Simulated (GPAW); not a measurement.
# Optical spectrum of Mg2NCl, level by level

How far do the settings move the optical read-outs of Mg2NCl?

Method: DFT, PBE, plane-wave PAW (GPAW data sets), scalar-relativistic, RPA, optical limit, in GPAW 26.7.0.

**1. Starting point**

Symmetry: R-3m, No. 166, trigonal system. Conventional cell: a = 3.321 Å, b = 3.321 Å, c = 18.009 Å, α = 90.00°, β = 90.00°, γ = 120.00°. Nearest to Cl lie 6 Mg at 2.76 Å. Nearest to Mg lie 3 N at 2.17 Å and 3 Cl at 2.76 Å and 3 Mg at 2.79 Å. Nearest to N lie 6 Mg at 2.17 Å. Farther neighbours and most contacts between anions are not listed.

**2. Ground state**

The self-consistent density comes first; it also tells whether there is a gap, which decides the occupations and the need for a Drude term.

This step: DFT, PBE, plane-wave PAW (GPAW data sets), scalar-relativistic, ground state (GPAW 26.7.0).

Contents of gs.py:

```python
from ase import Atoms
from ase.dft.bandgap import bandgap
from gpaw import GPAW, PW, FermiDirac

atoms = Atoms(['Cl', 'Mg', 'Mg', 'N'],
              cell=[[1.660666616095, 0.958786317820, 6.002977000003],
                    [-1.660666616095, 0.958786317820, 6.002977000003],
                    [0.000000000000, -1.917572635690, 6.002976999995]],
              scaled_positions=[[0.000000000000, 0.000000000000, 0.000000000000],
                                [0.777185000000, 0.777185000000, 0.777185000000],
                                [0.222815000000, 0.222815000000, 0.222815000000],
                                [0.500000000000, 0.500000000000, 0.500000000000]],
              pbc=[True, True, True])
atoms.calc = GPAW(mode=PW(450), xc='PBE', kpts={'size': (8, 8, 8), 'gamma': True},
                  occupations=FermiDirac(0.05), maxiter=150, txt='gs.txt')
print('energy (eV)', atoms.get_potential_energy())
print('Fermi level (eV)', atoms.calc.get_fermi_level())
print('valence electrons', atoms.calc.get_number_of_electrons())
print('gap (eV)', bandgap(atoms.calc, output=None)[0])
print('direct gap (eV)', bandgap(atoms.calc, direct=True, output=None)[0])
atoms.calc.write('gs.gpw')
```

Command:

```console
> OMP_NUM_THREADS=1 python gs.py
```

Numbers of over 12 decimals in the logs are rounded to 6 here.

Log:

```text
__  _  _
 | _ |_)|_||  |
 |__||  | ||/\| - 26.7.0

Versions:
  Python: 3.12.14
  ASE:    3.29.0
  Numpy:  2.5.5
  Scipy:  1.18.1
  Libxc:  7.0.0

Input parameters:
  mode=PW(ecut=450.000000),
  kpts=MonkhorstPack(size=(8, 8, 8), gamma=True),
  maxiter=150,
  occupations=Occupations(name='fermi-dirac', width=0.05, fixmagmom=False),
  xc=XC(name='PBE')

Diagonalizing LCAO Hamiltonian
Converting LCAO to pw mode

       Mg
[...]
|         22 |        15.413 |     0.000 |
|         23 |        17.073 |     0.000 |

Gap: 2.162 eV
Transition (v -> c):
  (s=0, k=5, n=15, [0.12, 0.12, 0.12]) -> (s=0, k=0, n=16, [0.00, 0.00, 0.00])
Direct/indirect transitions are different
Direct gap: 2.169 eV
Transition at: (s=0, k=0, n=15, [0.00, 0.00, 0.00])

--- standard output ---
energy (eV) -16.942780
Fermi level (eV) 6.293616
valence electrons 32.0
gap (eV) 2.162270
direct gap (eV) 2.169102
[key lines of the parts left out:]
Converged in 10 steps
Free energy:     -16.942780
dipole moment: (-0.000000, 0.000000, -67.463516)  # |e|*Ang
```

Run time: 37 s. Hardware: 1 thread of Intel Xeon 6975P-C (Granite Rapids), shared host; peak memory 0.23 GiB.

Read-outs, printed or worked out from the files:

* energy: -16.94 eV
* Fermi energy: 6.294 eV
* gap on the k-mesh: 2.162 eV
* direct gap on the mesh: 2.169 eV
* electrons: 32

There is a gap, 2.16 eV on this mesh (points off the mesh can give less), so no carriers' term is needed.

**3. Bands for the response**

At the fixed density, many empty bands are solved on the mesh of the response, since the spectrum sums over them.

This step: DFT, PBE, plane-wave PAW (GPAW data sets), scalar-relativistic, bands at fixed density (GPAW 26.7.0).

Contents of nscf.py:

```python
from ase.dft.bandgap import bandgap
from gpaw import GPAW, FermiDirac

calc = GPAW('gs.gpw').fixed_density(kpts={'size': (10, 10, 10), 'gamma': True}, nbands=51, convergence={'bands': 45},
                                    occupations=FermiDirac(0.001), txt='nscf.txt')
print('gap (eV)', bandgap(calc, output=None)[0])
print('direct gap (eV)', bandgap(calc, direct=True, output=None)[0])
print('top band over the Fermi level (eV)', min(calc.get_eigenvalues(kpt=k)[44] for k in range(len(calc.get_ibz_k_points()))) - calc.get_fermi_level())
calc.write('full.gpw', mode='all')
```

Command:

```console
> OMP_NUM_THREADS=1 python nscf.py
```

Log:

```text
Diagonalizing LCAO Hamiltonian
Converting LCAO to pw mode
convergence criteria:
- Maximum integral of absolute [eigenst]ate change: 4e-08 eV^2 / valence electron
maximum number of iterations: 150

SCF iterations
|iter     |      energy | eigst |  dens |
|iter:   1||             | +3.34 |       |
|iter:   2||             | +2.30 |       |
|iter:   3||             | +1.46 |       |
[...]
|iter:  11||             | -6.12 |       |
|iter:  12||             | -7.01 |       |
|iter:  13||             | -7.53c|       |
SCF steps: 13
  __  _  _
 | _ |_)|_||  |
 |__||  | ||/\| - 26.7.0

Versions:
  Python: 3.12.14
  ASE:    3.29.0
  Numpy:  2.5.5
  Scipy:  1.18.1
  Libxc:  7.0.0

Input parameters:
  mode=PW(ecut=450.000000),
  convergence={'bands': 45},
  gpts=array([32, 32, 32]),
  kpts=MonkhorstPack(size=(10, 10, 10), gamma=True),
  maxiter=150,
  nbands=51,
  occupations=Occupations(name='fermi-dirac', width=0.001, fixmagmom=False),
  parallel={},
  xc=XC(name='PBE')

--- standard output ---
gap (eV) 2.161000
direct gap (eV) 2.169102
top band over the Fermi level (eV) 27.285532
```

Wall time 2.3 min (1 thread); peak memory 0.36 GiB.

Read-outs, printed or worked out from the files:

```
gap on the k-mesh : 2.161 eV
```

**4. Dielectric function, RPA**

Transitions between filled and empty bands, summed over the zone, give the optical response, so mesh, band count and broadening shape it.

The induced potential is part of this response.

This step: DFT, PBE, plane-wave PAW (GPAW data sets), scalar-relativistic, RPA, optical limit (GPAW 26.7.0).

Contents of df.py:

```python
from gpaw.response.df import DielectricFunction

df = DielectricFunction('full.gpw', frequencies={'type': 'nonlinear', 'domega0': 0.03, 'omega2': 8},
                        ecut=50,
                        eta=0.15,
                        nbands=45,
                        txt='df.txt')
for direction in ['x', 'z']:
    df.get_dielectric_function(xc='RPA', direction=direction, filename=f'df_{direction}.csv')
```

Command:

```console
> OMP_NUM_THREADS=1 python df.py
```

Log:

```text
Using integrator: PointIntegrator
NonLinearFrequencyDescriptor(from 0.000 to 106.549 eV, 546 points)
Nonperiodic BCs:  [False False False]
Using integrator: PointIntegrator
NonLinearFrequencyDescriptor(from 0.000 to 106.549 eV, 546 points)
Nonperiodic BCs:  [False False False]

Calculating chi0 body with:
    Ground state adapter containing:
    Number of spins: 1
    Number of kpoints: 1000
    Number of irreducible kpoints: 116
    Number of completely occupied states: 16
    Number of partially occupied states: 16

    Linear response parametrization:
[...]
Calculating chi0 optical extensions with:
    Ground state adapter containing:
    Number of spins: 1
    Number of kpoints: 1000
    Number of irreducible kpoints: 116
    Number of completely occupied states: 16
    Number of partially occupied states: 16

    Linear response parametrization:
    Number of frequency points: 546
    Planewave cutoff: 50.0
    Number of bands: 45
    Number of planewaves: 43
    Broadening (eta): 0.15
Integrating chi0 head and wings.

Symmetries of q_c:
    Direct symmetries (Uq -> q): 12
    Indirect symmetries (TUq -> q): 0
In total 12 allowed symmetries.

116 groups of equivalent kpoints. 88.4% reduction.

Integral kind: spectral function wings
```

Wall time 44 s (1 thread); peak memory 0.32 GiB.

This step gave:

- electronic dielectric constant ε∞, mean over x, y and z (by symmetry where fewer were run): 4.377
- centre of weight of the strongest loss peak in the window: 19.14 eV

Sum at mesh points, not converged in k; values under the direct gap are tails of Lorentzian lines. Im ε against photon energy; read off at these points:

```
photon energy (eV)   E ∥ x   E ∥ z
              0.00       0       0
              0.50  0.0149  0.0136
              1.00  0.0339  0.0289
              1.50  0.0681  0.0481
              2.00   0.236  0.0760
              2.50   0.475   0.127
              3.00   0.911   0.311
              3.50    1.01   0.942
              4.00    1.55    1.50
              4.50    1.88    3.22
              5.00    3.19    4.22
              5.42    3.66    7.38
              5.50    3.64    7.21
              5.92    3.83    6.92
              6.00    3.80    7.11
              6.50    3.55    5.09
              7.00    3.05    4.59
              7.50    4.03    4.39
              8.00    3.58    3.85
              8.50    3.67    3.57
              9.00    3.88    3.29
              9.50    4.09    2.48
             10.00    4.45    3.16
             10.50    3.41    2.65
             11.00    2.92    2.75
             11.50    2.87    2.37
             12.00    2.45    1.54
             12.50    2.74    1.62
             13.00    2.60    2.29
             13.50    2.34    2.24
             14.00    1.87    2.09
             14.50    1.57    1.53
             15.00    1.31   0.945
             15.50    1.06   0.961
             16.00   0.891   0.914
             16.50   0.881   0.717
             17.00   0.837   0.564
             17.50   0.611   0.613
             18.00   0.539   0.589
             18.50   0.574   0.481
             19.00   0.483   0.383
             19.50   0.453   0.364
             20.00   0.330   0.389
             20.50   0.327   0.429
             21.00   0.352   0.373
             21.50   0.324   0.328
             22.00   0.292   0.299
             22.50   0.338   0.362
             23.00   0.395   0.371
             23.50   0.365   0.338
             24.00   0.388   0.314
             24.50   0.361   0.291
             25.00   0.334   0.258
             25.50   0.326   0.263
             26.00   0.325   0.253
             26.50   0.315   0.247
             27.00   0.334   0.307
```

**5. Local-field cutoff, 100 eV**

The size of the dielectric matrix is changed.

Contents of df.py:

```python
from gpaw.response.df import DielectricFunction

df = DielectricFunction('full.gpw', frequencies={'type': 'nonlinear', 'domega0': 0.03, 'omega2': 8},
                        ecut=100,
                        eta=0.15,
                        nbands=45,
                        txt='df.txt')
for direction in ['z']:
    df.get_dielectric_function(xc='RPA', direction=direction, filename=f'df_{direction}.csv')
```

Command:

```console
> OMP_NUM_THREADS=1 python df.py
```

Log:

```text
Using integrator: PointIntegrator
NonLinearFrequencyDescriptor(from 0.000 to 106.549 eV, 546 points)
Nonperiodic BCs:  [False False False]
Using integrator: PointIntegrator
NonLinearFrequencyDescriptor(from 0.000 to 106.549 eV, 546 points)
Nonperiodic BCs:  [False False False]

Calculating chi0 body with:
    Ground state adapter containing:
    Number of spins: 1
    Number of kpoints: 1000
    Number of irreducible kpoints: 116
    Number of completely occupied states: 16
    Number of partially occupied states: 16

    Linear response parametrization:
[...]
Calculating chi0 optical extensions with:
    Ground state adapter containing:
    Number of spins: 1
    Number of kpoints: 1000
    Number of irreducible kpoints: 116
    Number of completely occupied states: 16
    Number of partially occupied states: 16

    Linear response parametrization:
    Number of frequency points: 546
    Planewave cutoff: 100.0
    Number of bands: 45
    Number of planewaves: 135
    Broadening (eta): 0.15
Integrating chi0 head and wings.

Symmetries of q_c:
    Direct symmetries (Uq -> q): 12
    Indirect symmetries (TUq -> q): 0
In total 12 allowed symmetries.

116 groups of equivalent kpoints. 88.4% reduction.

Integral kind: spectral function wings
```

Wall time 47 s (1 thread); peak memory 0.75 GiB.

Numbers from this step:

```
centre of weight of the main loss peak, E along z : 18.65 eV
electronic dielectric constant ε∞ along z         : 4.539
```

The runs together. Table of Im ε by photon energy; read off at these points:

```
photon energy (eV)  base run  local-field cutoff, 100 eV
              0.00         0                           0
              0.50    0.0136                      0.0132
              1.00    0.0289                      0.0279
              1.50    0.0481                      0.0464
              2.00    0.0760                      0.0732
              2.50     0.127                       0.121
              3.00     0.311                       0.297
              3.50     0.942                       0.889
              4.00      1.50                        1.41
              4.50      3.22                        2.97
              5.00      4.22                        3.91
              5.42      7.38                        6.98
              5.50      7.21                        6.91
              6.00      7.11                        7.10
              6.50      5.09                        5.33
              7.00      4.59                        4.72
              7.50      4.39                        4.42
              8.00      3.85                        3.90
              8.50      3.57                        3.61
              9.00      3.29                        3.32
              9.50      2.48                        2.49
             10.00      3.16                        3.19
             10.17      3.25                        3.29
             10.50      2.65                        2.68
             11.00      2.75                        2.78
             11.50      2.37                        2.38
             12.00      1.54                        1.55
             12.50      1.62                        1.61
             13.00      2.29                        2.28
             13.08      2.39                        2.39
             13.50      2.24                        2.23
             14.00      2.09                        2.05
             14.50      1.53                        1.54
             15.00     0.945                       0.953
             15.50     0.961                       0.962
             16.00     0.914                       0.917
             16.50     0.717                       0.724
             17.00     0.564                       0.564
             17.50     0.613                       0.613
             18.00     0.589                       0.605
             18.50     0.481                       0.490
             19.00     0.383                       0.386
             19.50     0.364                       0.366
             20.00     0.389                       0.390
             20.50     0.429                       0.431
             21.00     0.373                       0.376
             21.50     0.328                       0.331
             22.00     0.299                       0.299
             22.50     0.362                       0.356
             23.00     0.371                       0.374
             23.50     0.338                       0.332
             24.00     0.314                       0.308
             24.50     0.291                       0.285
             25.00     0.258                       0.250
             25.50     0.263                       0.259
             26.00     0.253                       0.252
             26.50     0.247                       0.243
             27.00     0.307                       0.304
```

ε∞ along z goes from 4.58 to 4.54, at about the same cost with the bands' step included (this step alone took 47 s, against 44 s). The two runs hold different numbers of directions, so their times don't compare closely.

**6. A changed input**

In this try the input is made faulty on purpose, to show what that does.

Contents of df.py:

```python
from gpaw.response.df import DielectricFunction

df = DielectricFunction('full.gpw', frequencies={'type': 'nonlinear', 'domega0': 0.03, 'omega2': 8},
                        ecut=50,
                        eta=2.0,
                        nbands=45,
                        txt='df.txt')
for direction in ['x']:
    df.get_dielectric_function(xc='RPA', direction=direction, filename=f'df_{direction}.csv')
```

Command:

```console
> OMP_NUM_THREADS=1 python df.py
```

Log:

```text
Using integrator: PointIntegrator
NonLinearFrequencyDescriptor(from 0.000 to 106.549 eV, 546 points)
Nonperiodic BCs:  [False False False]
Using integrator: PointIntegrator
NonLinearFrequencyDescriptor(from 0.000 to 106.549 eV, 546 points)
Nonperiodic BCs:  [False False False]

Calculating chi0 body with:
    Ground state adapter containing:
    Number of spins: 1
    Number of kpoints: 1000
    Number of irreducible kpoints: 116
    Number of completely occupied states: 16
    Number of partially occupied states: 16

    Linear response parametrization:
    q_c: [0.0, 0.0, 0.0]
    Number of frequency points: 546
    Planewave cutoff: 50.0
    Number of bands: 45
    Number of planewaves: 43
    Broadening (eta): 2.0

Integrating chi0 body.

Symmetries of q_c:
    Direct symmetries (Uq -> q): 12
    Indirect symmetries (TUq -> q): 0
In total 12 allowed symmetries.

116 groups of equivalent kpoints. 88.4% reduction.

Integral kind: spectral function

Calculating chi0 optical extensions with:
    Ground state adapter containing:
    Number of spins: 1
    Number of kpoints: 1000
    Number of irreducible kpoints: 116
    Number of completely occupied states: 16
    Number of partially occupied states: 16

    Linear response parametrization:
    Number of frequency points: 546
    Planewave cutoff: 50.0
    Number of bands: 45
    Number of planewaves: 43
    Broadening (eta): 2.0
Integrating chi0 head and wings.

Symmetries of q_c:
    Direct symmetries (Uq -> q): 12
    Indirect symmetries (TUq -> q): 0
In total 12 allowed symmetries.

116 groups of equivalent kpoints. 88.4% reduction.

Integral kind: spectral function wings
```

Run time: 44 s. Hardware: 1 thread; peak memory 0.32 GiB.

The run finished. A setting was moved off its sound value on purpose, so it serves as a test and not as the result.

The fault put into the input: a broadening of electronvolts.

The cure is to go back to the base run's input.

ε∞ along x goes from 4.27 to 3.97 and the centre of weight of the strongest loss peak goes from 19.1 to 20.1 eV, at about the same cost with the bands' step included (this step alone took 44 s, against 44 s). The lines are 2 eV wide here and 0.15 eV there, which moves peaks by itself.

The runs together. Im ε against photon energy; read off at these points:

```
photon energy (eV)  sound run  this run
               0.0          0         0
               1.0     0.0339     0.264
               2.0      0.236     0.584
               3.0      0.911     0.987
               4.0       1.55      1.47
               5.0       3.19      1.97
               6.0       3.80      2.34
               7.0       3.05      2.57
               7.6       4.10      2.66
               8.0       3.58      2.70
               9.0       3.88      2.76
              10.0       4.45      2.69
              11.0       2.92      2.48
              12.0       2.45      2.23
              13.0       2.60      1.97
              14.0       1.87      1.68
              15.0       1.31      1.38
              16.0      0.891      1.13
              17.0      0.837     0.926
              18.0      0.539     0.768
              19.0      0.483     0.646
              20.0      0.330     0.553
              21.0      0.352     0.488
              22.0      0.292     0.446
              23.0      0.395     0.420
              24.0      0.388     0.397
              25.0      0.334     0.374
              26.0      0.325     0.350
              27.0      0.334     0.328
```

(Continued in part 2 of 2.)

[Machine, clock and banner lines and Python warnings are left out of the logs.]

[Logs are printed without paths, hosts, clocks, repeated set-up lines and the standing remarks that a program may print on its own settings, such as how far it seeks lower states.]

[Hosts, paths, dates, database ids (printed as entryN), source tags and the programs' standing remarks are cut or masked in the printed files.]
